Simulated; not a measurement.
# Collinear magnetic orders of EuAsPt

A self-consistent run ends on one state, which hangs on the start. Several orders of EuAsPt are therefore started and their energies compared.

Calculated with an electronic-structure code; PBEsol with U = 6 eV on Eu f; plane-wave spin-polarised DFT, collinear, default PAW files, self-consistent single point.

**What experiment says.**

For EuPtAs, tetragonal LaPtSi-type (Pb-flux-grown single crystal, field-polarised state, 2 K), “Complex magnetic phase diagram in noncentrosymmetric EuPtAs” (2021, arxiv:2111.03879) gives, by isothermal magnetisation: moment (saturated moment per Eu, field along c above 8.2 T) 7 μB [Field-polarised saturation moment along c, not the zero-field ordered moment of the …].

This is a report of a sequence of runs, with most program output left out.

### Step 1. Set-up

It takes space group I4_1md (No. 109, tetragonal). The conventional cell has a = 4.232 Å, b = 4.232 Å, c = 14.946 Å, α = 90.00°, β = 90.00°, γ = 90.00°. Eu has 6 As at 3.23 to 3.28 Å and 6 Pt at 3.24 to 3.27 Å nearest. As has 3 Pt at 2.46 to 2.47 Å and 6 Eu at 3.23 to 3.28 Å nearest. Nearest to Pt lie 3 As at 2.46 to 2.47 Å and 6 Eu at 3.24 to 3.27 Å. Farther neighbours are not listed.

### Step 2. Order 1, typed as ferro ++

A self-consistent run from these starting moments shows which magnetic state they lead to.

All moments start parallel, the simplest order.

Input file input.yaml:

```yaml
crystal:
  lattice:
    - [-2.1158131556, 2.1158131556, 7.4732050028]
    - [2.1158131556, -2.1158131556, 7.4732050028]
    - [2.1158131556, 2.1158131556, -7.4732050028]
  atoms:
    - { symbol: Eu, position: [0.74953758, 0.74953758, 0.0], spin: 7.0 }
    - { symbol: Eu, position: [0.49953758, 0.99953758, 0.5], spin: 7.0 }
    - { symbol: As, position: [0.33150603, 0.33150603, 0.0] }
    - { symbol: As, position: [0.08150603, 0.58150603, 0.5] }
    - { symbol: Pt, position: [0.91603045, 0.41603045, 0.5] }
    - { symbol: Pt, position: [0.16603045, 0.16603045, 0.0] }
magnetization:
  spin_polarized: true
kpoints:
  mp_grid: { grid: [12, 12, 12] }
hamiltonian:
  xc: pbesol
  hubbard: { sites: [{ species: Eu, l: f, u_eff: 6.0 }] }
scf:
  occupations: { method: fermi_dirac, width: 0.1 }
  lower_state_search: "off"
checkpoint:
  write: ground.run
  compress: false
  write_wavefunctions: false
  write_every: 100000
```

Started as:

```sh
dft run input.yaml --threads 4 --pin off --max-ram 8192MiB --backend cpu --events-out ev --progress --plain --runs-dir out
```

Run time: 3.9 min. Hardware: 4 threads of Arm Neoverse N1, shared host; peak memory 2.5 GiB; 15 min of CPU time.

Site moment by atom:

```csv
atom,site moment (μB)
Eu1,6.89
Eu2,6.89
As3,-0.03
As4,-0.03
Pt5,-0.04
Pt6,-0.04
```

The run ends ferromagnetic, with moments up to 6.89 μB.

### Step 3. Start 2: antiferro q=(0,1/2,0) +−+−

Wavevectors q are in fractions of the reciprocal vectors of the first cell as typed.

Opposed moments come next; the k mesh has the same density, so that energies compare.

The cell is doubled to 12 atoms to hold this order.

input.yaml, the sections that differ from step 2:

```yaml
crystal:
  lattice:
    - [-2.1158131556, 2.1158131556, 7.4732050028]
    - [4.2316263112, -4.2316263112, 14.9464100056]
    - [2.1158131556, 2.1158131556, -7.4732050028]
  atoms:
    - { symbol: Eu, position: [0.74953758, 0.37476879, 0.0], spin: 7.0 }
    - { symbol: Eu, position: [0.74953758, 0.87476879, 0.0], spin: -7.0 }
    - { symbol: Eu, position: [0.49953758, 0.49976879, 0.5], spin: 7.0 }
    - { symbol: Eu, position: [0.49953758, 0.99976879, 0.5], spin: -7.0 }
    - { symbol: As, position: [0.33150603, 0.165753015, 0.0] }
    - { symbol: As, position: [0.33150603, 0.665753015, 0.0] }
    - { symbol: As, position: [0.08150603, 0.290753015, 0.5] }
    - { symbol: As, position: [0.08150603, 0.790753015, 0.5] }
    - { symbol: Pt, position: [0.91603045, 0.208015225, 0.5] }
    - { symbol: Pt, position: [0.91603045, 0.708015225, 0.5] }
    - { symbol: Pt, position: [0.16603045, 0.083015225, 0.0] }
    - { symbol: Pt, position: [0.16603045, 0.583015225, 0.0] }
kpoints:
  mp_grid: { grid: [12, 6, 12] }
# magnetization, hamiltonian, scf, checkpoint: as in step 2
```

Run time: 0.94 s. Hardware: 4 threads; peak memory 0.27 GiB.

The program refused the input before any cycle.

The program's message: “Error: checkpoint.write: ground.run already holds an earlier run's record — point checkpoint.write elsewhere, resume that run or, if it is complete, take its recorded result, or move the directory awa …”

The program's reason: checkpoint.write: ground.run already holds an earlier run's record — point checkpoint.write elsewhere, resume that run or, if it is complete, take its recorded result, or move the directory away.

### Step 4. Start 3: antiferro q=(0,0,1/2) +−+−

This order needs a doubled cell of 12 atoms.

input.yaml, the sections that differ from step 3:

```yaml
crystal:
  lattice:
    - [-2.1158131556, 2.1158131556, 7.4732050028]
    - [2.1158131556, -2.1158131556, 7.4732050028]
    - [4.2316263112, 4.2316263112, -14.9464100056]
  atoms:
    - { symbol: Eu, position: [0.74953758, 0.74953758, 0.0], spin: 7.0 }
    - { symbol: Eu, position: [0.74953758, 0.74953758, 0.5], spin: -7.0 }
    - { symbol: Eu, position: [0.49953758, 0.99953758, 0.25], spin: 7.0 }
    - { symbol: Eu, position: [0.49953758, 0.99953758, 0.75], spin: -7.0 }
    - { symbol: As, position: [0.33150603, 0.33150603, 0.0] }
    - { symbol: As, position: [0.33150603, 0.33150603, 0.5] }
    - { symbol: As, position: [0.08150603, 0.58150603, 0.25] }
    - { symbol: As, position: [0.08150603, 0.58150603, 0.75] }
    - { symbol: Pt, position: [0.91603045, 0.41603045, 0.25] }
    - { symbol: Pt, position: [0.91603045, 0.41603045, 0.75] }
    - { symbol: Pt, position: [0.16603045, 0.16603045, 0.0] }
    - { symbol: Pt, position: [0.16603045, 0.16603045, 0.5] }
kpoints:
  mp_grid: { grid: [12, 12, 6] }
# magnetization, hamiltonian, scf, checkpoint: as in step 3
```

The job ended after 21 s (4 threads; peak memory 3.4 GiB).

The input was rejected at the start.

The program's message: “Error: memory limit exceeded: the `cold-start seed` phase needs 9.05 GiB against the run's memory maximum of 8.00 GiB; largest carriers: wavefunctions 5.55 GiB, hubbard atomic tables 2.92 GiB, unmodel …”

The program's reason: memory limit exceeded: the `cold-start seed` phase needs 9.05 GiB against the run's memory maximum of 8.00 GiB.

### Step 5. Order 4, typed as antiferro +−

The density is converged from the given moments; the state reached depends on that start.

input.yaml, the sections that differ from step 4:

```yaml
crystal:
  lattice:
    - [-2.1158131556, 2.1158131556, 7.4732050028]
    - [2.1158131556, -2.1158131556, 7.4732050028]
    - [2.1158131556, 2.1158131556, -7.4732050028]
  atoms:
    - { symbol: Eu, position: [0.74953758, 0.74953758, 0.0], spin: 7.0 }
    - { symbol: Eu, position: [0.49953758, 0.99953758, 0.5], spin: -7.0 }
    - { symbol: As, position: [0.33150603, 0.33150603, 0.0] }
    - { symbol: As, position: [0.08150603, 0.58150603, 0.5] }
    - { symbol: Pt, position: [0.91603045, 0.41603045, 0.5] }
    - { symbol: Pt, position: [0.16603045, 0.16603045, 0.0] }
kpoints:
  mp_grid: { grid: [12, 12, 12] }
# magnetization, hamiltonian, scf, checkpoint: as in step 4
```

Run time: 7.5 min. Hardware: 4 threads; peak memory 4.1 GiB; 30 min of CPU time.

The run ends antiferromagnetic, with moments up to 6.89 μB, 0.0504 meV an atom above the first run in free energy.

### Step 6. Order 5, typed as antiferro q=(0,1/2,0) +−−+

The cell is doubled to 12 atoms to hold this order.

input.yaml, the sections that differ from step 5:

```yaml
crystal:
  lattice:
    - [-2.1158131556, 2.1158131556, 7.4732050028]
    - [4.2316263112, -4.2316263112, 14.9464100056]
    - [2.1158131556, 2.1158131556, -7.4732050028]
  atoms:
    - { symbol: Eu, position: [0.74953758, 0.37476879, 0.0], spin: 7.0 }
    - { symbol: Eu, position: [0.74953758, 0.87476879, 0.0], spin: -7.0 }
    - { symbol: Eu, position: [0.49953758, 0.49976879, 0.5], spin: -7.0 }
    - { symbol: Eu, position: [0.49953758, 0.99976879, 0.5], spin: 7.0 }
    - { symbol: As, position: [0.33150603, 0.165753015, 0.0] }
    - { symbol: As, position: [0.33150603, 0.665753015, 0.0] }
    - { symbol: As, position: [0.08150603, 0.290753015, 0.5] }
    - { symbol: As, position: [0.08150603, 0.790753015, 0.5] }
    - { symbol: Pt, position: [0.91603045, 0.208015225, 0.5] }
    - { symbol: Pt, position: [0.91603045, 0.708015225, 0.5] }
    - { symbol: Pt, position: [0.16603045, 0.083015225, 0.0] }
    - { symbol: Pt, position: [0.16603045, 0.583015225, 0.0] }
kpoints:
  mp_grid: { grid: [12, 6, 12] }
# magnetization, hamiltonian, scf, checkpoint: as in step 5
```

Run time: 20 s. Hardware: 4 threads; peak memory 3.1 GiB.

The program refused the input before any cycle.

The program's message: “Error: memory limit exceeded: the `cold-start seed` phase needs 8.43 GiB against the run's memory maximum of 8.00 GiB; largest carriers: wavefunctions 5.17 GiB, hubbard atomic tables 2.72 GiB, unmodel …”

The program's reason: memory limit exceeded: the `cold-start seed` phase needs 8.43 GiB against the run's memory maximum of 8.00 GiB.

### Step 7. Run 6 (antiferro q=(1/2,1/2,1/2) +−+−)

This order needs a doubled cell of 12 atoms.

input.yaml, the sections that differ from step 6:

```yaml
crystal:
  lattice:
    - [-4.2316263112, 4.2316263112, 14.9464100056]
    - [0.0, 0.0, 14.9464100056]
    - [0.0, 4.2316263112, 0.0]
  atoms:
    - { symbol: Eu, position: [0.0, 0.74953758, 0.0], spin: 7.0 }
    - { symbol: Eu, position: [0.5, 0.74953758, 0.0], spin: -7.0 }
    - { symbol: Eu, position: [0.5, 0.99953758, 0.5], spin: 7.0 }
    - { symbol: Eu, position: [0.0, 0.99953758, 0.5], spin: -7.0 }
    - { symbol: As, position: [0.0, 0.33150603, 0.0] }
    - { symbol: As, position: [0.5, 0.33150603, 0.0] }
    - { symbol: As, position: [0.5, 0.58150603, 0.5] }
    - { symbol: As, position: [0.0, 0.58150603, 0.5] }
    - { symbol: Pt, position: [0.0, 0.41603045, 0.5] }
    - { symbol: Pt, position: [0.5, 0.41603045, 0.5] }
    - { symbol: Pt, position: [0.0, 0.16603045, 0.0] }
    - { symbol: Pt, position: [0.5, 0.16603045, 0.0] }
kpoints:
  mp_grid: { grid: [6, 12, 12] }
# magnetization, hamiltonian, scf, checkpoint: as in step 6
```

Elapsed: 8.9 min, on 4 threads; peak memory 7 GiB.

Residual by cycle:

cycle, log10 residual and a bar from the least value:
```
        1        1.5 ##############################
        2        0.7 ###########################
        3       -0.1 #######################
        5       -1.3 ###################
        6       -1.6 #################
        7       -1.4 ##################
        8       -2.7 ############
        9       -0.9 ####################
       10       -3.6 #########
       12       -4.8 ####
       13       -5.1 ###
       14       -5.7
```

The run was cut off at its time limit.

After 14 cycles the residual stands at 2.0e-6.

### Step 8. The states side by side

Lowest of the starts tried; no proof of the ground state. Ranking, by row:

```csv
typed order,final state,order kept,energy over the lowest (meV an atom),energy (meV a magnetic atom),largest moment (μB),net moment (μB a cell),atoms
ferro ++,ferromagnetic,yes,0,0,6.889,13.97,6
antiferro +-,antiferromagnetic,yes,0.05,0.151,6.892,0,6
```

### Step 9. Summary of results

| Property | Result |
| --- | --- |
| lowest state found | ferromagnetic (typed ferro ++) |
| largest site moment in that state | 6.89 μB |
| net moment a cell in that state | 14.0 μB |
| next state | antiferromagnetic, 0.151 meV a magnetic atom higher |

**Reading.** Of the runs that finished, the ferromagnetic state from the start «ferro ++» lies lowest, with moments up to 6.89 μB, 0.15 meV a magnetic atom below the next, an antiferromagnetic state. The two lowest states lie so close that the mesh, the functional or spin–orbit coupling could swap them. The moments on Eu change by no more than 1 % between the orders, so they keep their size. Not in the ranking, since the run did not finish: «antiferro q=(0,1/2,0) +−+−», «antiferro q=(0,0,1/2) +−+−», «antiferro q=(0,1/2,0) +−−+» and «antiferro q=(1/2,1/2,1/2) +−+−». These are free energies at a smearing of 0.1 eV; extrapolated to zero width the step to the next state is 0.0842 meV a magnetic atom.

To bear in mind: Only free energies at a smearing of 0.1 eV are compared; with states at the Fermi level the differences shift at zero width. Only 2 distinct collinear end states were compared; further patterns, canted and longer-period orders are not in the ranking. Computed site moments are spin alone, and a bulk measurement is set against the net moment of the parallel state; measured ones hold the orbital part as well. The cell is a computed entry of a database, at its computed volume; whether it is the phase that this substance takes at low temperature was not checked, so the results belong to this structure alone. The program's own search for lower states was off in the run that this rests on. The 4f shell is half filled, so it carries no orbital moment to first order.

Comparison with the measured values:

```
                                     quantity  measured  PBEsol with U = 6 eV on Eu f
moment (net of the parallel state, a Eu) (μB)         7                 6.99 (-0.2 %)
```

Measured values from arxiv:2111.03879 (2021).

Verdict: The moment is off by -0.2 %. No cell relaxation is part of this session.

[Logs and program files are shortened in this print: banners, set-up blocks, solver, clock and traceback lines can be left out without a mark of their own.]

[Logs are printed without paths, hosts, clocks, repeated set-up lines and the standing remarks that a program may print on its own settings, such as how far it seeks lower states.]

[Hosts, paths, dates, database ids (printed as entryN), source tags and the programs' standing remarks are cut or masked in the printed files.]

[Where a cell is said to come from a database of computed structures, the database is the Materials Project.]
